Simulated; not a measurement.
# Charge state −1 of Zn_Al in AlN (F-43m), part 2 of 2

How does the lattice of AlN (F-43m) respond to Zn_Al at charge −1, and which states lie at the filling edge? The model is a cell of 54 host atoms with 1 Al taken out and 1 Zn put in.

Plane-wave PAW DFT, r2SCAN; relaxation and single points of a defect supercell at fixed charge in a uniform background.

So far: Starting point; Relaxing the atoms, r2SCAN.

## (3) Single point

Level of this step: plane-wave PAW DFT, r2SCAN; single point of a charged defect supercell on the structure relaxed with r2SCAN; PAW set soft_1.

Defect states can disperse in a cell of this size, so the energy is taken again at a 2×2×2 shifted mesh, on the relaxed structure. This run also reports how far each state near the gap is spread.

The sampling is now a 2×2×2 shifted mesh.

qm1.point/input.yaml

```yaml
crystal:
  checkpoint: "../qm1.relax.run"
  host: checkpoint
total_charge: -1
basis:
  ecutwfc: 500
  xc_grid: 2
hamiltonian:
  xc: r2scan
  pseudopotentials: { kind: paw, paw: { folder: soft_1 } }
kpoints:
  mp_grid: { grid: [2, 2, 2], shift: [0.5, 0.5, 0.5] }
scf:
  occupations: { method: fermi_dirac, width: 0.01 }
  max_iter: 100
output:
  forces: true
  eigenvalues: true
  charged_corrections:
    epsilon: 4.64
    static_epsilon: 8.51
    defect_position: [0.333333, 0.666667, 0.666667]
  eigenstates: { localisation: true }
  populations: true
  band_densities: [{ bands: [v1, v1] }, { bands: [c1, c1] }]
  write_density: true
  write_potential: true
  volumetric_format: npy
checkpoint:
  read: "../qm1.relax.run"
  write: "../qm1.point.run"
  compress: false
  write_wavefunctions: false
  write_every: 100000
```

Started as:

```sh
$ dft run input.yaml --threads 4 --pin off --max-ram 7536MiB --backend cpu --events-out ev --progress --plain --runs-dir out
```

Numbers of over 12 decimals in the logs are rounded to 6 here.

What it wrote:

```text
[...]
crystal.checkpoint: the structure is that of <dir>, a `relax` run, at its step 6: its result, under r2scan at a charge of -1 e; 54 atoms read, 0 with a starting moment; crystal.structure_sha256 for this input is
[...]
Crystal: 54 atoms, lattice volume = 563.102 Å³
Basis set: ecut = 500 eV, 14331 PW (Γ), exchange–correlation on 144×144×144 points (8 copies of the dense FFT grid, shifted against one another)
Bands: 167, of which v1, the nominal top of the filled ones, is band 113 counted from 1 (112 counted from 0)
Symmetry: 1 space group operations
[...]
k-points: 4 of 8 (time reversal used)
[...]
Stability of the state it starts from, as read at its close in the unpolarized treatment: not read negative (Ritz values of 1 − χ₀K, real part plus size of imaginary part, from 1.1 to 1.5, by its mixing steps under no symmetry)
[...]
SCF iter   8: F=-27841.026831 eV  HF=-27841.026831 eV  |F-HF|=5.89e-10  |Δ(HF+E_count)|=   9.96e-9  Δρ=7.56e-7  dr2=2.65e-9  dr2_τ=2.40e-10  ethr=4.42e-11  ⟨swp⟩=20.5  Hψ=5579  notcnv=0
SCF 1 converged in 8 iterations: F = -27841.026831 eV  dr2 = 2.65e-9
[...]
SCF converged after 8 iterations
Free energy (F): -27841.026831 eV
[...]
Internal energy: -27841.026831 eV  (E = F + TS)
E sigma→0 (E₀):  -27841.026831 eV
Fermi energy:    9.265650 eV
[...]
--- Forces (eV/Å), atoms counted from 1 ---
  atom   1  Al     0.03247734     0.04224143     0.03791018
  atom   2  N     -0.04445462    -0.04131220    -0.03796918
  [... 2 atoms left out ...]
  atom   5  Al     0.04378654     0.02589250     0.04600680
  [... 7 atoms left out ...]
  atom  13  Al     0.04438708     0.04632339     0.03192261
  [... 3 atoms left out ...]
  atom  17  Al     0.03796014     0.03050056     0.02788747
  atom  18  N     -0.04660812     0.02323448     0.02678794
  [... 2 atoms left out ...]
  atom  21  Al     0.05415346     0.03635275     0.04186329
  [... 1 atom left out ...]
  atom  23  Al     0.04368918     0.02237516     0.04626701
  [... 6 atoms left out ...]
  atom  30  N      0.02282658    -0.05726426     0.02545856
  [... 3 atoms left out ...]
  atom  34  N      0.02571056     0.02325177    -0.04672606
  atom  35  Zn    -0.01418847    -0.01351342    -0.02217274
  atom  36  N     -0.08851915    -0.09486766    -0.08675694
  [... 18 atoms left out ...]
  max |Σ_I F_I| component: 1.72e-2 eV/Å
--- Charged-cell corrections in eV (Makov–Payne, q = -1.000 e, ε = 4.640 of the electrons, 8.510 with the ions) ---
[...]
E_corr1          = +0.542727  (monopole, q²α_M/2εL)
  F Makov-Payne    = n/a  (the rows are of the electrons' constant alone; dft place-levels tells what screens the charge)
[...]
--- Band table (eV) ---
[...]
[... further k-points left out ...]
--- Löwdin populations: 54 sites ---
  site symbol       q [e]
     0     Al      1.9004
     1      N      6.0528
  [... 2 atoms left out ...]
     4     Al      1.9171
  [... 7 atoms left out ...]
    12     Al      1.9170
  [... 3 atoms left out ...]
    16     Al      1.9162
    17      N      6.1719
  [... 2 atoms left out ...]
    20     Al      1.9170
  [... 1 atom left out ...]
    22     Al      1.9167
  [... 6 atoms left out ...]
    29      N      6.1720
  [... 3 atoms left out ...]
    33      N      6.1719
    34     Zn     10.4757
    35      N      6.1720
  [... 18 atoms left out ...]
  spilling = 0.008379 (of n_electrons = 226.000000)
--- Band densities, each state counted as filled ---
  window                                       electrons  max residual (eV)  cut levels
  bands: [v1, v1]                               2.000000             1.6e-9           0
  bands: [c1, c1]                               2.000000             9.2e-5           0
```

Elapsed: 49 s, on 4 threads of Arm Neoverse V1, shared host; peak memory 2.6 GiB; 3.1 min of CPU time.

Reading the cycles: dr2 is the Hartree energy of the density residual (eV), the measure of convergence; HF is the Harris–Foulkes estimate of the energy, which meets the free energy F at convergence.

Under r2SCAN at a 2×2×2 shifted mesh the largest force component on this structure is 0.09 eV/Å.

States next to the filling edge at the first k-point, on the run's own zero (eigenstates.tsv). The participation number counts the atoms that a state is spread over, of 54; bands count from 0.

| spin | band | energy (eV) | occupation | participation | largest share on | share |
| --- | --- | --- | --- | --- | --- | --- |
| both | 107 | 6.470 | 2.00 | 24.1 | N36 | 0.09 |
| both | 108 | 6.564 | 2.00 | 28.1 | N38 | 0.05 |
| both | 109 | 6.565 | 2.00 | 28.1 | N38 | 0.05 |
| both | 110 | 7.068 | 2.00 | 5.8 | N36 | 0.36 |
| both | 111 | 7.374 | 2.00 | 6.7 | N34 | 0.28 |
| both | 112 | 7.375 | 2.00 | 6.7 | N18 | 0.30 |
| both | 113 | 11.869 | 0.00 | 49.5 | Al37 | 0.03 |
| both | 114 | 11.925 | 0.00 | 49.4 | Al7 | 0.03 |
| both | 115 | 11.925 | 0.00 | 49.4 | Al3 | 0.03 |
| both | 116 | 12.050 | 0.00 | 53.5 | N40 | 0.02 |
| both | 117 | 12.696 | 0.00 | 48.6 | Al7 | 0.03 |

Under r2SCAN at the first k-point of a 2×2×2 shifted mesh, the highest filled state is spread over 7 of 54 atoms, and the lowest empty one, 4.49 eV above it, is spread over 49 of 54 atoms.

Valence electrons by atom (Löwdin), nearest atoms first, with the excess over far atoms of the same element, which can also hold differences between inequivalent host sites (the log counts sites from 0):

| atom | distance from the centre (Å) | electrons | excess |
| --- | --- | --- | --- |
| Zn35 | 0.01 | 10.476 | - |
| N18 | 2.00 | 6.172 | 0.113 |
| N34 | 2.01 | 6.172 | 0.113 |
| N30 | 2.01 | 6.172 | 0.113 |
| N36 | 2.02 | 6.172 | 0.113 |
| Al5 | 3.08 | 1.917 | 0.017 |
| Al21 | 3.08 | 1.917 | 0.017 |
| Al23 | 3.08 | 1.917 | 0.017 |

Smooth density of the highest filled band in the ac plane at fractional y = 0.667, through the centre, with atoms of Al and Zn within 0.45 Å of it.

Ten steps, logarithmic in the rise over the least value, from '0' (0.00 Å⁻³) to '9' (0.52 Å⁻³), each cell a mean:
```
00000000000000000000000000
10000000000000000000000001
22111100011110000000000012
32333210002221000000000012
22455322101232100010111001
11466433310133210000121001
00355436740012210000011100
00134327995200110000000100
00012213797420000000000000
00000000244421000000000000
00000000123321000000000000
00000001234432100000000000
00000000135542100000000000
00000000113443200000000000
00000000000233310000000000
00000000000123320000000000
00000000000112210000000000
00000000000001100010000000
00000000001000000122100000
00000000001100000122100000
00000000000110000122110000
00000000000000000000122100
00000000000010000000133210
00000000000000000000112110
```
Columns run along a (9.3 Å), rows up along c (9.3 Å). Atoms in or near the plane, at fractional coordinates: Al at (0.00, 0.00), Al at (0.00, 0.33), Al at (0.00, 0.67), Al at (0.33, 0.00), Al at (0.33, 0.33), Zn at (0.33, 0.67), Al at (0.67, 0.00), Al at (0.67, 0.33), Al at (0.67, 0.67).

Smooth density of the lowest empty band in the ac plane at fractional y = 0.667, through the centre, with atoms of Al and Zn within 0.45 Å of it.

Ten steps, logarithmic in the rise over the least value, from '_' (0.02 × 1e-2 Å⁻³) to '@' (3.18 × 1e-2 Å⁻³), each cell a mean:
```
__::++********++--__::++++******++::..==++++++++++--
::--++**********++--::==++********++--==++******++++
----==++********++==----++********++==--++++****++++
------==++++++++++====::--==++****++==--==++++**++++
--::--==--========--====----==++++++==----==++++++++
--::--==--::::::::::--====----======----------======
..::--==--::--++##++::--====--::::::::--======--::::
__::++++++==--**@@@@++::--==++==::__::++******++==..
..--++******++==%%@@**::==++++**++::..++**######**==
==--++**##****++==++==::==++******++--==**########**
++--==****##****++--::::==++******++==--++**######**
++----++****##**++==::::--++********++--==++**##****
++----====********++==--====++****++++==--==++******
==----==--==++**++++------====++++++==--------==++++
::::----------------::::::----------::::--==------::
__::====++++==--____::----------..__..==++++++++==..
..::++**********--__::==++++++++==....++**********==
==::++****######**--::++++++**++++==::++**########**
++--==++**######**++--==++******++++--==**########**
++==--==****######**==--==++******++==--==**######**
++==----==****##****==--====++****++==----++****##**
++--------==++****++==----====++++++======--==++****
::::--====----------::----====--::::--======--------
__::==++++++++--____::====++++==::__..==++++====--__
```
Columns run along a (9.3 Å), rows up along c (9.3 Å). Atoms in or near the plane, at fractional coordinates: Al at (0.00, 0.00), Al at (0.00, 0.33), Al at (0.00, 0.67), Al at (0.33, 0.00), Al at (0.33, 0.33), Zn at (0.33, 0.67), Al at (0.67, 0.00), Al at (0.67, 0.33), Al at (0.67, 0.67).

Valence density in the ac plane at fractional y = 0.667, through the centre, with atoms of Al and Zn within 0.45 Å of it. It is the smooth field of the valence electrons, not physical close to the nuclei.

Values in e/Å³, 13 rows by 16 columns, each cell a mean:
```
 0  0  0  0  0  0  0  0  0  0  0  0  0  0  0  0
 0  1  0  0  0  0  1  0  0  0  0  0  0  0  0  0
 1  1  1  0  0  0  1  1  1  0  0  1  1  1  0  0
 0  1  1  0  3  8  1  1  1  0  0  0  1  1  0  0
 0  0  0  0  2 19  5  0  0  0  0  0  0  0  0  0
 0  0  0  0  0  1  1  0  0  0  0  0  0  0  0  0
 1  1  1  0  0  0  1  1  0  0  0  1  1  0  0  0
 0  1  1  1  0  0  1  1  1  0  0  1  1  1  0  0
 0  0  0  0  0  0  0  0  0  0  0  0  0  0  0  0
 0  0  0  0  0  0  0  0  0  0  0  0  0  0  0  0
 0  1  0  0  0  0  1  1  0  0  0  1  1  0  0  0
 0  1  1  0  0  0  1  1  1  0  0  1  1  1  0  0
 0  0  1  0  0  0  0  1  1  0  0  0  1  1  0  0
```
Columns run along a (9.3 Å), rows up along c (9.3 Å). Atoms in or near the plane, at fractional coordinates: Al at (0.00, 0.00), Al at (0.00, 0.33), Al at (0.00, 0.67), Al at (0.33, 0.00), Al at (0.33, 0.33), Zn at (0.33, 0.67), Al at (0.67, 0.00), Al at (0.67, 0.33), Al at (0.67, 0.67).

From the caveats of place-levels on the r2SCAN run of this state at a 2×2×2 shifted mesh, each cut to its opening words:

- charge −1: it parts from the run at its places by a charge that spreads by about 1.4 Å along one vector (1.3 Å or more is wide), by its potential at epsilon 4.64, taken [...]
- charge −1: its alignment with the host at atomic sites is doubtful: the mean over the far sites moves by +0.1802 eV from their farther parts to their nearer, more than [...]

## (4) What came out

```yaml
charge: −1
total_moment: none, the run has no spin polarisation
energy_gained_in_the_first_finished_relaxation_of_this_state_as_set_up: 2.43 eV, from the randomly displaced start
largest_displacement_from_the_ideal_sites: 0.12 Å
neighbours_of_zn35: N 2.01, N 2.01, N 2.01, N 2.01, Al 3.08, Al 3.08, Al 3.08, Al 3.08, Al 3.08, Al 3.08, Al 3.08, Al 3.08, Al 3.08, Al 3.09 Å
move_of_zn35_off_its_site: 0.01 Å
highest_filled_state_at_the_first_k_point: spread over 7 of 54 atoms
lowest_empty_state_at_the_first_k_point: 4.49 eV above it, spread over 49 of 54 atoms
```

What this shows: At charge −1 the cell relaxes by 2.43 eV from its start (a figure that depends in part on that start) in its first finished relaxation; after the last one (r2SCAN) atoms stand up to 0.12 Å from the ideal sites; at the first k-point the highest filled state is spread over 7 of 54 atoms and the lowest empty one lies 4.49 eV above it. place-levels (r2SCAN) holds charge −1 at 0 μB, and puts (0/−1) at 0.77 eV above the valence top, with a gap of 3.92 eV. The energy fell by 2.427 eV from the randomly displaced start; against the sites as typed, N36 ends farthest off, by 0.12 Å, once the mean shift is taken out. Against a neutral run at the same places, place-levels reads the difference in charge as wide (1.41 Å where it is widest against the cell, wide from 1.31 Å); the carrier so read can be that of either run. What this leaves open: r2SCAN makes the gap too small and tends to spread out bound carriers.

[Logs are printed without paths, hosts, clocks, repeated set-up lines and the standing remarks that a program may print on its own settings, such as how far it seeks lower states.]

[Hosts, paths, dates, database ids (printed as entryN), source tags and the programs' standing remarks are cut or masked in the printed files.]

[A defect's name tells the site on which it was built; relaxed atoms can leave that site.]

[For some hosts the program warned that the k-mesh of the response run may be too coarse for force constants and the static dielectric constant; such warnings are not shown here.]
